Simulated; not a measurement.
**RbIO3 (R3m): H_i (bond centre, by O), q = −1**

Wanted: the geometry of H_i (bond centre, by O) at charge −1 in RbIO3 (R3m), and the states that it brings. We take a cell of 60 host atoms with 1 H put in.

Calculated with an electronic-structure code; plane-wave PAW DFT, PBEsol; relaxation and single points of a defect supercell at fixed charge in a uniform background.

**1. Starting point**

The cell holds 61 atoms: 12 Rb, 12 I, 36 O and 1 H. Its edges and angles: a = 10.058 Å, b = 10.058 Å, c = 12.619 Å, α = 71.7°, β = 71.7°, γ = 65.8°. It derives from RbIO3 (space group R3m). Nearest the centre at fractional (0.509, 0.437, 0.318): H61 at 0.00 Å, I11 at 0.91 Å, O23 at 0.93 Å, O14 at 2.17 Å, O29 at 2.17 Å, O30 at 2.81 Å, O17 at 2.81 Å, Rb5 at 3.39 Å. The cell carries charge −1.

The host's dielectric constants go in as inputs: (4.11, 4.11, 3.51) for the electrons alone, (9.15, 9.15, 7.48) with the ions, from a response run on this crystal (DFPT, PBEsol) at that run's own cell.

The cell's shortest repeat is 10.1 Å.

**2. Relaxing the atoms, PBEsol**

Each atom starts 0.05 Å or so off its site in a random direction. Forces are taken at one point at (¼, ¼, ¼). The cell holds 1 electron more than the neutral one, with a uniform background that keeps it neutral on the whole.

Contents of qm1.relax/input.yaml:

```yaml
crystal:
  lattice:
    - [-3.1548727, 5.46439986, 7.83265126]
    - [6.3097454, 5.0e-08, 7.8326513]
    - [6.3097454, 10.92879962, -7.0e-08]
  atoms:
    - { symbol: Rb, position: [0.2571769, 0.2571769, 0.37141155] }
    - { symbol: Rb, position: [0.2571769, 0.59051023, 0.03807822] }
    - { symbol: Rb, position: [0.2571769, 0.92384356, 0.20474488] }
    - { symbol: Rb, position: [0.7571769, 0.09051023, 0.28807822] }
    - { symbol: Rb, position: [0.7571769, 0.42384356, 0.45474488] }
    - { symbol: Rb, position: [0.7571769, 0.7571769, 0.12141155] }
    - { symbol: I, position: [0.00137521, 0.00137521, 0.49931239] }
    - { symbol: I, position: [0.00137521, 0.33470854, 0.16597906] }
    - { symbol: I, position: [0.00137521, 0.66804188, 0.33264573] }
    - { symbol: I, position: [0.50137521, 0.16804188, 0.08264573] }
    - { symbol: I, position: [0.50137521, 0.50137521, 0.24931239] }
    - { symbol: I, position: [0.50137521, 0.83470854, 0.41597906] }
    - { symbol: O, position: [0.29807874, 0.26011985, 0.11045035] }
    - { symbol: O, position: [0.29807874, 0.59345319, 0.27711702] }
    - { symbol: O, position: [0.29807874, 0.92678652, 0.44378368] }
    - { symbol: O, position: [0.79807874, 0.09345319, 0.02711702] }
    - { symbol: O, position: [0.79807874, 0.42678652, 0.19378368] }
    - { symbol: O, position: [0.79807874, 0.76011985, 0.36045035] }
    - { symbol: O, position: [0.01960958, 0.20525569, 0.3045491] }
    - { symbol: O, position: [0.01960958, 0.53858902, 0.47121577] }
    - { symbol: O, position: [0.01960958, 0.87192235, 0.13788244] }
    - { symbol: O, position: [0.51960958, 0.03858902, 0.22121577] }
    - { symbol: O, position: [0.51960958, 0.37192235, 0.38788244] }
    - { symbol: O, position: [0.51960958, 0.70525569, 0.0545491] }
    - { symbol: O, position: [0.01960958, 0.20525569, 0.08301827] }
    - { symbol: O, position: [0.01960958, 0.53858902, 0.24968493] }
    - { symbol: O, position: [0.01960958, 0.87192235, 0.4163516] }
    - { symbol: O, position: [0.51960958, 0.03858902, -0.00031507] }
    - { symbol: O, position: [0.51960958, 0.37192235, 0.1663516] }
    - { symbol: O, position: [0.51960958, 0.70525569, 0.33301827] }
    - { symbol: Rb, position: [0.2571769, 0.2571769, 0.87141155] }
    - { symbol: Rb, position: [0.2571769, 0.59051023, 0.53807822] }
    - { symbol: Rb, position: [0.2571769, 0.92384356, 0.70474488] }
    - { symbol: Rb, position: [0.7571769, 0.09051023, 0.78807822] }
    - { symbol: Rb, position: [0.7571769, 0.42384356, 0.95474488] }
    - { symbol: Rb, position: [0.7571769, 0.7571769, 0.62141155] }
    - { symbol: I, position: [0.00137521, 0.00137521, 0.99931239] }
    - { symbol: I, position: [0.00137521, 0.33470854, 0.66597906] }
    - { symbol: I, position: [0.00137521, 0.66804188, 0.83264573] }
    - { symbol: I, position: [0.50137521, 0.16804188, 0.58264573] }
    - { symbol: I, position: [0.50137521, 0.50137521, 0.74931239] }
    - { symbol: I, position: [0.50137521, 0.83470854, 0.91597906] }
    - { symbol: O, position: [0.29807874, 0.26011985, 0.61045035] }
    - { symbol: O, position: [0.29807874, 0.59345319, 0.77711702] }
    - { symbol: O, position: [0.29807874, 0.92678652, 0.94378368] }
    - { symbol: O, position: [0.79807874, 0.09345319, 0.52711702] }
    - { symbol: O, position: [0.79807874, 0.42678652, 0.69378368] }
    - { symbol: O, position: [0.79807874, 0.76011985, 0.86045035] }
    - { symbol: O, position: [0.01960958, 0.20525569, 0.8045491] }
    - { symbol: O, position: [0.01960958, 0.53858902, 0.97121577] }
    - { symbol: O, position: [0.01960958, 0.87192235, 0.63788244] }
    - { symbol: O, position: [0.51960958, 0.03858902, 0.72121577] }
    - { symbol: O, position: [0.51960958, 0.37192235, 0.88788244] }
    - { symbol: O, position: [0.51960958, 0.70525569, 0.5545491] }
    - { symbol: O, position: [0.01960958, 0.20525569, 0.58301827] }
    - { symbol: O, position: [0.01960958, 0.53858902, 0.74968493] }
    - { symbol: O, position: [0.01960958, 0.87192235, 0.9163516] }
    - { symbol: O, position: [0.51960958, 0.03858902, 0.49968493] }
    - { symbol: O, position: [0.51960958, 0.37192235, 0.6663516] }
    - { symbol: O, position: [0.51960958, 0.70525569, 0.83301827] }
    - { symbol: H, position: [0.509396, 0.436964, 0.317734] }
  host:
    repeats: [1, 1, 2]
    atoms:
      - { symbol: Rb, position: [0.2571769, 0.2571769, 0.7428231] }
      - { symbol: Rb, position: [0.2571769, 0.59051023, 0.07615644] }
      # ... 28 more atoms of the perfect host
total_charge: -1
basis:
  ecutwfc: 420
  xc_grid: 2
hamiltonian:
  xc: pbesol
kpoints:
  mp_grid: { grid: [1, 1, 1], shift: [0.25, 0.25, 0.25] }
scf:
  occupations: { method: fixed }
  max_iter: 80
output:
  forces: true
  charged_corrections:
    epsilon: [4.11, 4.11, 3.51]
    static_epsilon: [9.15, 9.15, 7.48]
    defect_position: [0.509396, 0.436964, 0.317734]
relax:
  f_tol: 0.02
  max_steps: 80
  random_displacement: { amplitude: 0.05, seed: 8828 }
checkpoint:
  write: "../qm1.relax.run"
  compress: false
  write_wavefunctions: true
  write_every: 100000
```

Launch:

```sh
dft run input.yaml --threads 4 --pin off --max-ram 7536MiB --backend cpu --events-out ev --progress --plain --runs-dir out
```

Numbers of over 12 decimals in the logs are rounded to 6 here.

The program printed:

```text
[... repeated set-up lines and file paths are left out, and long positions are rounded to six places ...]
Engine: dft, aarch64-unknown-linux-gnu
Pseudopotentials: kind: paw
Pseudopotential: Rb, paw, valence charge 9, recommended cutoff 420 eV (normal), Rb.paw
Pseudopotential: I, paw, valence charge 17, recommended cutoff 420 eV (normal), I.paw
Pseudopotential: O, paw, valence charge 6, recommended cutoff 420 eV (normal), O.paw
Pseudopotential: H, paw, valence charge 1, recommended cutoff 420 eV (normal), H.paw
Functional definition: PBEsol
  exchange = pbesol_x
  correlation = pbesol_c
Crystal: 61 atoms, lattice volume = 1080.247 Å³
Basis set: ecut = 420 eV, 21113 PW (Γ), exchange–correlation on 144×144×180 points (8 copies of the dense FFT grid, shifted against one another)
Bands: 326, of which v1, the nominal top of the filled ones, is band 265 counted from 1 (264 counted from 0)
Symmetry: 1 space group operations
k-points: 1
Non-local potential: Rb, projectors of the file, l = 0: 3, l = 1: 2, l = 2: 2
Non-local potential: I, projectors of the file, l = 0: 2, l = 1: 2, l = 2: 2, l = 3: 2
Non-local potential: O, projectors of the file, l = 0: 2, l = 1: 2, l = 2: 1
Non-local potential: H, projectors of the file, l = 0: 2, l = 1: 1
PAW form: soft (Blöchl's): semilocal exchange-correlation on the pseudo side does not see the compensation charge
PAW frozen core: Rb, regenerated for the run's functional, and the local potential with it (the file was generated under x = pbe(κ = 0.804, μ = 0.219515), c = pbe(β = 0.066725))
PAW frozen core: I, regenerated for the run's functional, and the local potential with it (the file was generated under x = pbe(κ = 0.804, μ = 0.219515), c = pbe(β = 0.066725))
PAW frozen core: O, regenerated for the run's functional, and the local potential with it (the file was generated under x = pbe(κ = 0.804, μ = 0.219515), c = pbe(β = 0.066725))
PAW one-centre angular grid: Rb, 110 points (default); XC on 64 Gauss nodes
PAW one-centre angular grid: I, 590 points (default); XC on 64 Gauss nodes
PAW one-centre angular grid: O, 110 points (default); XC on 64 Gauss nodes
PAW one-centre angular grid: H, 110 points (default); XC on 64 Gauss nodes
Initial density: superposition of atomic densities (neutral atoms scaled as one to the charged cell's electrons: chi_scale 0, normalization atom), corrected by the library's trained network
Initial wavefunctions: pseudopotential atomic-orbital guess
Functional: x = pbesol(κ = 0.804, μ = 0.123457), c = pbesol(β = 0.046)
SCF iter   1: F=—  HF=-147936.345082 eV  |F-HF|=—  |Δ(HF+E_count)|=         —  Δρ=3.19e-2  dr2=2.15e1  ethr=1.77e-3  ⟨swp⟩=6.0  Hψ=1318  notcnv=0  defer=57
preconditioner: auto → Resta (q_TF=auto, 2.423 Å⁻¹)  ε∞=3.8  [insulator: Δε(μ)=0.271 eV  Ē_g=12.980 eV  n_scr=254 (ndim 8)  ℏωp=21.8 eV  f_vac=0.053  ε∞_Penn≈3.8]
SCF iter   2: F=—  HF=-147933.331234 eV  |F-HF|=—  |Δ(HF+E_count)|=    3.01e0  Δρ=2.48e-2  dr2=7.61e0  ethr=1.77e-3  ⟨swp⟩=4.0  Hψ=629  notcnv=0  defer=59
SCF iter   3: F=—  HF=-147932.399397 eV  |F-HF|=—  |Δ(HF+E_count)|=   9.32e-1  Δρ=1.62e-2  dr2=5.02e0  ethr=1.44e-3  ⟨swp⟩=4.0  Hψ=544  notcnv=0  defer=59
SCF iter   4: F=—  HF=-147932.056826 eV  |F-HF|=—  |Δ(HF+E_count)|=   3.43e-1  Δρ=9.29e-3  dr2=1.39e0  ethr=9.47e-4  ⟨swp⟩=3.0  Hψ=551  notcnv=0  defer=59
SCF iter   5: F=—  HF=-147931.926322 eV  |F-HF|=—  |Δ(HF+E_count)|=   1.31e-1  Δρ=3.94e-3  dr2=2.68e-1  ethr=2.63e-4  ⟨swp⟩=3.0  Hψ=429  notcnv=0  defer=59
SCF iter   6: F=—  HF=-147931.921447 eV  |F-HF|=—  |Δ(HF+E_count)|=   4.87e-3  Δρ=5.82e-3  dr2=6.74e-1  ethr=5.06e-5  ⟨swp⟩=3.0  Hψ=466  notcnv=0  defer=59  recentre
SCF iter   7: F=—  HF=-147931.926869 eV  |F-HF|=—  |Δ(HF+E_count)|=   5.42e-3  Δρ=4.88e-3  dr2=4.65e-1  ethr=5.06e-5  ⟨swp⟩=3.0  Hψ=359  notcnv=0  defer=59
SCF iter   8: F=—  HF=-147931.905726 eV  |F-HF|=—  |Δ(HF+E_count)|=   2.11e-2  Δρ=1.59e-3  dr2=5.40e-2  ethr=5.06e-5  ⟨swp⟩=2.0  Hψ=464  notcnv=0  defer=59
SCF iter   9: F=—  HF=-147931.904508 eV  |F-HF|=—  |Δ(HF+E_count)|=   1.22e-3  Δρ=7.77e-4  dr2=1.11e-2  ethr=1.02e-5  ⟨swp⟩=3.0  Hψ=274  notcnv=0  defer=59
SCF iter  10: F=—  HF=-147931.904368 eV  |F-HF|=—  |Δ(HF+E_count)|=   1.40e-4  Δρ=2.76e-4  dr2=1.40e-3  ethr=2.09e-6  ⟨swp⟩=2.0  Hψ=270  notcnv=0  defer=59
SCF iter  11: F=—  HF=-147931.903747 eV  |F-HF|=—  |Δ(HF+E_count)|=   6.21e-4  Δρ=9.09e-5  dr2=1.44e-4  ethr=2.65e-7  ⟨swp⟩=2.0  Hψ=327  notcnv=0  defer=59
SCF iter  12: F=—  HF=-147931.903754 eV  |F-HF|=—  |Δ(HF+E_count)|=   7.74e-6  Δρ=4.03e-5  dr2=2.63e-5  ethr=2.71e-8  ⟨swp⟩=2.0  Hψ=461  notcnv=0  defer=59
SCF iter  13: F=-147931.903754 eV  HF=-147931.903756 eV  |F-HF|=1.72e-6  |Δ(HF+E_count)|=   1.67e-6  Δρ=1.52e-5  dr2=2.89e-6  ethr=1.89e-9  ⟨swp⟩=5.0  Hψ=964  notcnv=0
SCF 1 converged in 13 iterations: F = -147931.903754 eV  dr2 = 2.89e-6
  greatest PAW one-centre occupation: 1.002 electrons in one spin orbital (limit 2), on the I atom at site 10 (counted from 0), in its partial waves of l = 2
relax step   1: F+E_penalty+E_count = -147931.90375445 eV  Δ(F+E_penalty+E_count) = +0.000e0 eV  max|allowed force component| = 8.125e1 eV/Å  Δτ_max = 0.0000 Å  (13 SCF iters, dr2 threshold 1.00e-5 eV, accepted)
[... the SCF cycles and remarks between the steps are left out from here to the last step ...]
relax step   2: F+E_penalty+E_count = -147949.11017477 eV  Δ(F+E_penalty+E_count) = -1.721e1 eV  max|allowed force component| = 2.046e1 eV/Å  Δτ_max = 0.1963 Å  (10 SCF iters, dr2 threshold 1.00e-4 eV, accepted)
relax step   3: F+E_penalty+E_count = -147954.10214809 eV  Δ(F+E_penalty+E_count) = -4.992e0 eV  max|allowed force component| = 7.922e0 eV/Å  Δτ_max = 0.1944 Å  (7 SCF iters, dr2 threshold 1.00e-4 eV, accepted)
relax step   4: F+E_penalty+E_count = -147956.06251285 eV  Δ(F+E_penalty+E_count) = -1.960e0 eV  max|allowed force component| = 2.545e0 eV/Å  Δτ_max = 0.1944 Å  (6 SCF iters, dr2 threshold 1.00e-4 eV, accepted)
relax step   5: F+E_penalty+E_count = -147956.66989460 eV  Δ(F+E_penalty+E_count) = -6.074e-1 eV  max|allowed force component| = 1.261e0 eV/Å  Δτ_max = 0.1946 Å  (7 SCF iters, dr2 threshold 1.00e-4 eV, accepted)
relax step   6: F+E_penalty+E_count = -147956.79621105 eV  Δ(F+E_penalty+E_count) = -1.263e-1 eV  max|allowed force component| = 8.415e-1 eV/Å  Δτ_max = 0.1633 Å  (8 SCF iters, dr2 threshold 1.00e-4 eV, accepted)
relax step   7: F+E_penalty+E_count = -147956.87652006 eV  Δ(F+E_penalty+E_count) = -8.031e-2 eV  max|allowed force component| = 4.494e-1 eV/Å  Δτ_max = 0.0362 Å  (6 SCF iters, dr2 threshold 1.00e-4 eV, accepted)
[...]
relax step  22: F+E_penalty+E_count = -147957.45346908 eV  Δ(F+E_penalty+E_count) = -5.530e-3 eV  max|allowed force component| = 9.786e-1 eV/Å  Δτ_max = 0.1557 Å  (7 SCF iters, dr2 threshold 1.00e-4 eV, accepted)
relax step  23: F+E_penalty+E_count = -147957.46962801 eV  Δ(F+E_penalty+E_count) = -1.616e-2 eV  max|allowed force component| = 5.788e-1 eV/Å  Δτ_max = 0.0540 Å  (6 SCF iters, dr2 threshold 1.00e-4 eV, accepted)
relax step  24: F+E_penalty+E_count = -147957.47389077 eV  Δ(F+E_penalty+E_count) = -4.263e-3 eV  max|allowed force component| = 2.968e-1 eV/Å  Δτ_max = 0.0861 Å  (6 SCF iters, dr2 threshold 1.00e-4 eV, accepted)
relax step  25: F+E_penalty+E_count = -147957.48670697 eV  Δ(F+E_penalty+E_count) = -1.282e-2 eV  max|allowed force component| = 1.235e-1 eV/Å  Δτ_max = 0.0441 Å  (6 SCF iters, dr2 threshold 2.32e-5 eV, accepted)
relax step  26: F+E_penalty+E_count = -147957.49105767 eV  Δ(F+E_penalty+E_count) = -4.351e-3 eV  max|allowed force component| = 1.138e-1 eV/Å  Δτ_max = 0.0276 Å  (7 SCF iters, dr2 threshold 2.64e-6 eV, accepted)
relax step  27: F+E_penalty+E_count = -147957.49349849 eV  Δ(F+E_penalty+E_count) = -2.441e-3 eV  max|allowed force component| = 6.430e-2 eV/Å  Δτ_max = 0.0431 Å  (7 SCF iters, dr2 threshold 2.24e-6 eV, accepted)
relax step  28: F+E_penalty+E_count = -147957.49528573 eV  Δ(F+E_penalty+E_count) = -1.787e-3 eV  max|allowed force component| = 5.200e-2 eV/Å  Δτ_max = 0.0253 Å  (7 SCF iters, dr2 threshold 1.32e-6 eV, accepted)
relax step  29: F+E_penalty+E_count = -147957.49661896 eV  Δ(F+E_penalty+E_count) = -1.333e-3 eV  max|allowed force component| = 2.493e-2 eV/Å  Δτ_max = 0.0287 Å  (8 SCF iters, dr2 threshold 8.63e-7 eV, accepted)
relax step  30: F+E_penalty+E_count = -147957.49745482 eV  Δ(F+E_penalty+E_count) = -8.359e-4 eV  max|allowed force component| = 2.796e-2 eV/Å  Δτ_max = 0.0255 Å  (8 SCF iters, accepted)
relax step  31: F+E_penalty+E_count = -147957.49821352 eV  Δ(F+E_penalty+E_count) = -7.587e-4 eV  max|allowed force component| = 2.865e-2 eV/Å  Δτ_max = 0.0249 Å  (8 SCF iters, accepted)
relax step  32: F+E_penalty+E_count = -147957.49861051 eV  Δ(F+E_penalty+E_count) = -3.970e-4 eV  max|allowed force component| = 2.286e-2 eV/Å  Δτ_max = 0.0176 Å  (7 SCF iters, dr2 threshold 8.21e-7 eV, accepted)
SCF iter   1: F=—  HF=-147957.499646 eV  |F-HF|=—  |Δ(HF+E_count)|=         —  Δρ=4.88e-4  dr2=1.22e-3  ethr=1.89e-6  ⟨swp⟩=5.0  Hψ=660  notcnv=0  defer=59
SCF iter   2: F=—  HF=-147957.499396 eV  |F-HF|=—  |Δ(HF+E_count)|=   2.50e-4  Δρ=2.54e-4  dr2=3.01e-4  ethr=2.30e-7  ⟨swp⟩=2.0  Hψ=427  notcnv=0  defer=59
SCF iter   3: F=—  HF=-147957.499373 eV  |F-HF|=—  |Δ(HF+E_count)|=   2.33e-5  Δρ=1.21e-4  dr2=1.38e-4  ethr=5.68e-8  ⟨swp⟩=2.0  Hψ=453  notcnv=0  defer=59
SCF iter   4: F=—  HF=-147957.499361 eV  |F-HF|=—  |Δ(HF+E_count)|=   1.17e-5  Δρ=2.68e-5  dr2=8.32e-6  ethr=2.60e-8  ⟨swp⟩=2.0  Hψ=453  notcnv=0  defer=59
SCF iter   5: F=—  HF=-147957.498766 eV  |F-HF|=—  |Δ(HF+E_count)|=   5.95e-4  Δρ=1.83e-5  dr2=3.39e-6  ethr=1.57e-9  ⟨swp⟩=2.0  Hψ=455  notcnv=0  defer=59
SCF iter   6: F=—  HF=-147957.498765 eV  |F-HF|=—  |Δ(HF+E_count)|=   2.51e-7  Δρ=5.67e-6  dr2=2.79e-7  ethr=6.39e-10  ⟨swp⟩=3.0  Hψ=454  notcnv=0  defer=59
SCF iter   7: F=—  HF=-147957.498766 eV  |F-HF|=—  |Δ(HF+E_count)|=   1.29e-7  Δρ=3.97e-6  dr2=1.68e-7  ethr=1.89e-11  ⟨swp⟩=5.0  Hψ=1103  notcnv=0
SCF iter   8: F=-147957.498766 eV  HF=-147957.498766 eV  |F-HF|=3.46e-9  |Δ(HF+E_count)|=  3.78e-10  Δρ=8.51e-7  dr2=8.08e-9  ethr=1.89e-11  ⟨swp⟩=3.0  Hψ=1175  notcnv=0
SCF 33 converged in 8 iterations: F = -147957.498766 eV  dr2 = 8.08e-9
relax step  33: F+E_penalty+E_count = -147957.49876556 eV  Δ(F+E_penalty+E_count) = -1.551e-4 eV  max|allowed force component| = 1.193e-2 eV/Å  Δτ_max = 0.0081 Å  (8 SCF iters, accepted)
NSCF: frozen V_eff on 1 k-points
the band table was solved once a step of the walk had ended and its energy, with any forces and stress, was formed, with the checks that follow a solve (1483 applications of the Hamiltonian). They found nothing against the state; [...]
SCF converged after 8 iterations
Free energy (F): -147957.498766 eV
Harris-Foulkes:  -147957.498766 eV  (|F-HF|=3.46e-9)
Internal energy: -147957.498766 eV  (E = F + TS)
E sigma→0 (E₀):  -147957.498766 eV
Fermi energy:    6.764070 eV
--- Per-component energies (eV) ---
  E_band       = -5892.851826
  E_kinetic    = 10923.880363
  E_local      = -46412.995729  (includes V_loc(G=0)·N_el)
  E_nonlocal   = 2763.366607
  E_hartree    = 20054.574040
  E_xc         = -5728.421068
  E_vxc        = -6578.569385  (∫ρ·V_xc dr)
  E_paw        = -93126.978980  (= ΣΔE_a)
  E_vpaw       = -6697.768548  (= ΣTr[D̂ρ^β])
  E_aug_tail   = 0.087063  (compensation charges beyond the density's cutoff)
  E_ewald      = -36438.711180
  E_core_change = 7.700118  (= ΣΔE_core)
  E_smearing   = -0.000000  (= −TS)
  E_closure    = 0.000000  (closes the sum)
  E_deformation_potential = -13.751488  (in the stress; not in F)
  Σ components = -147957.498766   (vs F -147957.498766, Δ=0.00e0)
--- Forces (eV/Å), atoms counted from 1 ---
  atom   1  Rb     0.00083692    -0.00034193     0.00120560
  atom   2  Rb    -0.00359446     0.00533425     0.00121887
  [... 1 atom left out ...]
  atom   4  Rb    -0.00146097    -0.00032606     0.00202307
  atom   5  Rb    -0.00139264    -0.00103150     0.00075125
  [... 5 atoms left out ...]
  atom  11  I     -0.00480525    -0.01192903     0.00287995
  [... 2 atoms left out ...]
  atom  14  O      0.00037863     0.00299865    -0.00149258
  [... 2 atoms left out ...]
  atom  17  O     -0.00001693    -0.00010473    -0.00037323
  [... 5 atoms left out ...]
  atom  23  O      0.00106907     0.00568993    -0.00253907
  [... 5 atoms left out ...]
  atom  29  O     -0.00041757    -0.00097787     0.00060970
  atom  30  O      0.00128403     0.00140475     0.00119555
  [... 1 atom left out ...]
  atom  32  Rb    -0.00033302     0.00018322     0.00070531
  [... 28 atoms left out ...]
  atom  61  H     -0.00140545    -0.00224965    -0.00085788
  max |Σ_I F_I| component: 2.03e-5 eV/Å
--- Charged-cell corrections in eV (Makov–Payne, q = -1.000 e, ε = [9.150, 9.150, 7.480]) ---
  F (periodic)     = -147957.498766  (uncorrected; the corrections below are reported, never added to it)
  E_corr1          = +0.232761  (monopole, q²α_M/2ε̄L, of the cell on which ε is isotropic)
  F Makov-Payne    = -147957.266005  (F + E_corr1; no measured alignment; for a localised charge, not one spread in a band: unchecked)
  no potential alignment in this run, which stands beside a crystal: run the host's input off dft write-host-input, and read the two finished runs by dft place-levels (neither reads a slab, a wire or a sheet, whose cell leaves a vacuum)
--- Band table (eV) ---
  k-point 0: bands = ["-41.2750", "-41.2706", "-41.2694", "-41.2675", [... 318 left out ...] "14.3591", "14.4014", "14.4336", "14.5008"]
--- Relaxed structure (33 steps of the walk, 32 accepted, 0 SCFs on fresh bases) ---
  F+E_penalty+E_count = -147957.49876556 eV   max|allowed force component| = 1.193e-2 eV/Å
  atoms:
    - { symbol: Rb, position: [0.245741, 0.259274, 0.372711] }
    - { symbol: Rb, position: [0.242220, 0.606723, 0.027430] }
    [... 1 atom left out ...]
    - { symbol: Rb, position: [0.776411, 0.076591, 0.288113] }
    - { symbol: Rb, position: [0.750979, 0.432808, 0.449618] }
    [... 5 atoms left out ...]
    - { symbol: I, position: [0.488776, 0.469605, 0.229601] }
    [... 2 atoms left out ...]
    - { symbol: O, position: [0.281820, 0.583900, 0.264715] }
    [... 2 atoms left out ...]
    - { symbol: O, position: [0.798208, 0.407418, 0.193202] }
    [... 5 atoms left out ...]
    - { symbol: O, position: [0.512044, 0.356216, 0.447166] }
    [... 5 atoms left out ...]
    - { symbol: O, position: [0.506453, 0.420119, 0.092827] }
    - { symbol: O, position: [0.520771, 0.719718, 0.335215] }
    [... 1 atom left out ...]
    - { symbol: Rb, position: [0.265841, 0.590775, 0.533508] }
    [... 28 atoms left out ...]
    - { symbol: H, position: [0.515792, 0.295583, 0.398247] }
```

Elapsed: 6.9 min, on 4 threads of Arm Neoverse V2, shared host; peak memory 2.2 GiB; 26 min of CPU time.

[end of part 1 of 2]

[Logs are printed without paths, hosts, clocks, repeated set-up lines and the standing remarks that a program may print on its own settings, such as how far it seeks lower states.]

[Hosts, paths, dates, database ids (printed as entryN), source tags and the programs' standing remarks are cut or masked in the printed files.]

[A defect's name tells the site on which it was built; relaxed atoms can leave that site.]

[For some hosts the program warned that the k-mesh of the response run may be too coarse for force constants and the static dielectric constant; such warnings are not shown here.]
